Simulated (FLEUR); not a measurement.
**Energy mapping worked by hand: GdTe**

Can a spin model with one coupling foretell the energy of a further order of GdTe?

Method: PBEsol with U = 6.7 eV, J = 0.7 eV on Gd f; all-electron FLAPW, Dirac cores, scalar-relativistic bands, in FLEUR MaX-R8.1.

## 1. Set-up

The structure is cubic, space group Fm-3m (No. 225). The conventional cell has a = 6.226 Å, b = 6.226 Å, c = 6.226 Å, α = 90.00°, β = 90.00°, γ = 90.00°. Nearest to Gd lie 6 Te at 3.11 Å. Te has 6 Gd at 3.11 Å nearest. Farther neighbours and most contacts between anions are not listed.

The cell comes from a database of computed structures and need not be the stable phase.

## 2. The parallel order

All energies count from this run. A Hubbard U acts on the open shell, since semilocal functionals spread its electrons too much.

The file n_mmp_mat seeds the f occupations with whole cubic orbitals by Hund's first rule, so that the U acts from the first pass. inpgen writes inp.xml from crystal.txt; cutoffs, mixing, functional, smearing and local orbitals are then set in the file. The k list default-1 (kpts.xml, not shown) is a Γ-centred 6×6×6 mesh; where the ranks do not divide the number of points, some are split in two of half the weight.

File inp.xml:

```
<?xml version="1.0" encoding="UTF-8" standalone="no"?>
<fleurInput fleurInputVersion="0.39">
   <comment>
      GdTe
   </comment>
   <calculationSetup>
      <cutoffs Kmax="3.6" Gmax="10.8" GmaxXC="10.8" numbands="0"/>
      <scfLoop itmax="130" minDistance="0.0001" maxIterBroyd="15" imix="Anderson" alpha="0.05" precondParam="0.0" spinf="2.0" sdNocoIR="T"/>
      <coreElectrons ctail="T" frcor="F" kcrel="0" coretail_lmax="0"/>
      <xcFunctional name="PBEs" relativisticCorrections="F"/>
      <magnetism jspins="2"/>
      <soc l_soc="F" theta="0.0" phi="0.0" spav="F"/>
      <expertModes spex="0" secvar="F"/>
      <geometryOptimization l_f="F" forcealpha="1.0" forcemix="BFGS" epsdisp="0.00001" epsforce="0.00001"/>
      <ldaU l_linMix="F" mixParam="0.05" spinf="1.0"/>
   </calculationSetup>
   <cell>
      <bzIntegration valenceElectrons="34.0" mode="hist" fermiSmearingEnergy="0.00293995">
         <kPointListSelection listName="default-1"/>
         <xi:include xmlns:xi="http://www.w3.org/2001/XInclude" href="kpts.xml"> </xi:include>
      </bzIntegration>
      <xi:include xmlns:xi="http://www.w3.org/2001/XInclude" href="sym.xml"> </xi:include>
      <bulkLattice scale="1.0">
         <bravaisMatrix>
            <row-1>    0.0000000000000000     5.8825827481224611     5.8825827481224611</row-1>
            <row-2>    5.8825827481224611     0.0000000000000000     5.8825827481224611</row-2>
            <row-3>    5.8825827481224611     5.8825827481224611     0.0000000000000000</row-3>
         </bravaisMatrix>
      </bulkLattice>
   </cell>
   <atomSpecies>
      <species name="Gadolinium7.000" element="Gd" atomicNumber="64">
         <mtSphere radius="2.8" gridPoints="925" logIncrement="0.014"/>
         <atomicCutoffs lmax="10" lnonsphr="8"/>
         <electronConfig flipSpins="F">
            <coreConfig>(1s1/2) (2s1/2) (2p1/2) (2p3/2) (3s1/2) (3p1/2) (3p3/2) (4s1/2) (3d3/2) (3d5/2) (4p1/2) (4p3/2) (4d3/2) (4d5/2)</coreConfig>
            <valenceConfig>(5s1/2) (5p1/2) (5p3/2) (6s1/2) (4f5/2) (4f7/2) (5d3/2) (5d5/2)</valenceConfig>
            <stateOccupation state="(4f5/2)" spinUp="2.5" spinDown="0.5"/>
            <stateOccupation state="(4f7/2)" spinUp="4.0" spinDown="0.0"/>
            <stateOccupation state="(5d3/2)" spinUp="0.4" spinDown="0.0"/>
            <stateOccupation state="(5d5/2)" spinUp="0.6" spinDown="0.0"/>
         </electronConfig>
         <energyParameters s="6" p="6" d="5" f="4"/>
         <ldaU l="3" U="6.7" J="0.7" l_amf="F"/>
         <lo type="SCLO" l="0" n="5" eDeriv="0"/>
         <lo type="SCLO" l="1" n="5" eDeriv="0"/>
      </species>
      <species name="Tellurium (Te)" element="Te" atomicNumber="52">
         <mtSphere radius="2.8" gridPoints="925" logIncrement="0.014"/>
         <atomicCutoffs lmax="10" lnonsphr="8"/>
         <electronConfig flipSpins="F">
            <coreConfig>(1s1/2) (2s1/2) (2p1/2) (2p3/2) (3s1/2) (3p1/2) (3p3/2) (4s1/2) (3d3/2) (3d5/2) (4p1/2) (4p3/2)</coreConfig>
            <valenceConfig>(5s1/2) (4d3/2) (4d5/2) (5p1/2) (5p3/2)</valenceConfig>
            <stateOccupation state="(5p1/2)" spinUp="0.666667" spinDown="0.666667"/>
            <stateOccupation state="(5p3/2)" spinUp="1.333333" spinDown="1.333333"/>
         </electronConfig>
         <energyParameters s="5" p="5" d="5" f="4"/>
         <lo type="SCLO" l="2" n="4" eDeriv="0"/>
      </species>
   </atomSpecies>
   <atomGroups>
      <atomGroup species="Gadolinium7.000">
         <relPos label="                   1">.0000000000 .0000000000 .0000000000</relPos>
         <force calculate="T" relaxXYZ="TTT"/>
      </atomGroup>
      <atomGroup species="Tellurium (Te)">
         <relPos label="                   2">1.000/2.000 1.000/2.000 1.000/2.000</relPos>
         <force calculate="T" relaxXYZ="TTT"/>
      </atomGroup>
   </atomGroups>
   <output dos="F" band="F" slice="F">
      <bandDOS minEnergy="-.5*Htr" maxEnergy="0.5*Htr" sigma="0.015" storeEVData="T"/>
      <plotting iplot="0" polar="F">
         <plot TwoD="T" vec1="  1.0  0.0  0.0" vec2="  0.0  1.0  0.0" vec3="  0.0  0.0  1.0" zero="  0.0  0.0  0.0" file="plot"/>
      </plotting>
      <moessbauerParams electricFieldGradient="F" isomerShift="F" coreHyperfine="F" valenceHyperfine="F"/>
   </output>
</fleurInput>
```

File crystal.txt:

```
GdTe
&input film=F cartesian=F /
0.00000000000  3.11292873160  3.11292873160
3.11292873160  0.00000000000  3.11292873160
3.11292873160  3.11292873160  0.00000000000
1.8897261246
1.0 1.0 1.0

2
64 0.00000000000  0.00000000000  0.00000000000 : 7.000
52 0.50000000000  0.50000000000  0.50000000000

&kpt div1=6 div2=6 div3=6 gamma=T /
```

The run is started by

```sh
OMP_NUM_THREADS=1 inpgen -f crystal.txt > inpgen.log  # inp.xml is then edited as shown
OMP_NUM_THREADS=1 mpirun -n 4 fleur_MPI > fleur.log
```

The log of the run:

```text
Welcome to FLEUR        (www.flapw.de)
      MaX-Release 8.1          (www.max-centre.eu)

 ========== k-point set info ==========
 Selected k-point list: default-1
 k-point list type: mesh
 6 x 6 x 6
 Number of k points: 16

 [... set-up left out ...]
 Iteration:     1   Distance:      20.27238428 me/bohr^3
 Iteration:     2   Distance:      19.35284949 me/bohr^3
 Iteration:     3   Distance:       2.99563453 me/bohr^3
 Iteration:     4   Distance:       0.98508594 me/bohr^3
 Iteration:     5   Distance:       0.55260383 me/bohr^3
[...]
[... left out ...]
            <freeEnergy value="-18070.8401405659"/>
            <extrapolationTo0K value="-18070.8397129102"/>
         </totalEnergy>
         [... left out ...]
         <ldaUDensityMatrixConvergence>
            <distance spin="1" distance="0.000000"/>
            <distance spin="2" distance="0.000002"/>
         </ldaUDensityMatrixConvergence>
         <densityConvergence units="me/bohr^3">
            <chargeDensity spin="1" distance="0.0000505455"/>
            <chargeDensity spin="2" distance="0.0000611839"/>
            <overallChargeDensity distance="0.0000836303"/>
            <spinDensity distance="0.0000748505"/>
         </densityConvergence>
      </iteration>
```

It took 9.5 s on 4 MPI ranks of Intel Xeon 6975P-C (Granite Rapids), shared host; peak memory 0.28 GiB; 37 s of CPU time.

Spin moment in the muffin-tin sphere by atom:

```csv
atom,spin moment in the muffin-tin sphere (μB)
Gd1,7.16
Te2,-0.04
```

This step gave:

```yaml
free_energy: -491732.6109 eV
program_s_band_gap_on_this_mesh_in_a_metal_only_a_level_spacing: 0.01892 eV
magnetization: 7.265 μB
final_state: ferromagnetic
```

After 14 cycles the largest moment stands at 7.16 μB.

## 3. The orders used for the fit

The other orders were run with the same settings, on meshes that hold the same points. Free energies are divided by the number of Gd atoms; q is in fractions of the reciprocal vectors of the first run's cell.

```csv
order,atoms,mesh,free energy (eV),eV per Gd,largest moment (μB)
F +,2,6×6×6,-491732.6109,-491732.6109,7.16
"AF q=(0,0,1/2) +-",4,6×6×3,-983465.2721,-491732.6360,7.23
```

## 4. Counting neighbours

With E = −Σ J e_i·e_j over ordered pairs of unit vectors, turning a neighbour from parallel to opposed costs 2J a Gd atom. So an order lies 2 Σ n J over the parallel one, n being the opposed neighbours in each shell.

```csv
shell,distance (Å),neighbours,"opposed in AF q=(0,0,1/2) +-","opposed in AF q=(0,1/2,1/2) +-"
J1,4.40,12,6,8
J2,6.23,6,6,0
```

Only J1 is kept.

## 5. Solving

```
2 × 6 × J1 = -25.2 meV    (AF q=(0,0,1/2) +-)
J1 = -2.10 meV
```

## 6. The test

The couplings now give the orders that were left out:

```
2 × 8 × (-2.10) = -33.6 meV    (AF q=(0,1/2,1/2) +-)
```

The runs themselves:

```csv
order,atoms,mesh,free energy (eV),eV per Gd,largest moment (μB),over the parallel order (meV),foretold (meV)
"AF q=(0,1/2,1/2) +-",4,6×3×6,-983465.2219,-491732.6109,7.15,-0.1,-33.6
```

## 7. One more shell

One try is to add the next shell, though changing moments can also cause the miss. Both differences then fix both couplings, and no order is left for a test.

```
2 × 6 × J1 + 2 × 6 × J2 = -25.2 meV    (AF q=(0,0,1/2) +-)
2 × 8 × J1 = -0.1 meV    (AF q=(0,1/2,1/2) +-)
J1 = -0.01 meV
J2 = -2.09 meV
```

## 8. Mean-field temperature

```
gain of AF q=(0,0,1/2) +- over disorder = (12 − 2 × 6) × (-0.01) + (6 − 2 × 6) × (-2.09) = 12.5 meV
T = 2 × 12.5 / (3 × 0.08617) = 97 K
```

## 9. Outcome

| Quantity | Value |
| --- | --- |
| effective coupling of the reversed pairs, counted on J1 (Gd–Gd at 4.40 Å) | -2.1 meV |
| largest miss on the orders left out | 34 meV |
| J1 with two shells | -0.01 meV |
| J2 with two shells | -2.09 meV |
| mean-field ordering temperature | 97 K |

**Reading.** The model misses the order left out by 34 meV, 133 % of the largest distance from the parallel order, so it fails: these couplings alone don't describe the crystal. With the next shell added the couplings are J1 = -0.01 and J2 = -2.09 meV, untested. The largest moments of the orders differ by 1.1 % of the greatest. One difference fixes one number: it sums all reversed shells and need not be the coupling of the nearest one, even in sign. Mean field overstates the temperature of the model, and classical spins understate it for small quantum spins, by up to the factor (S+1)/S. The f shell is half filled, so the spin-only picture is fair.

[Logs and program files are shortened in this print: banners, set-up blocks, solver, clock and traceback lines can be left out without a mark of their own.]

[Logs are printed without paths, hosts, clocks, repeated set-up lines and the standing remarks that a program may print on its own settings, such as how far it seeks lower states.]

[Hosts, paths, dates, database ids (printed as entryN), source tags and the programs' standing remarks are cut or masked in the printed files.]

[Where a cell is said to come from a database of computed structures, the database is the Materials Project.]
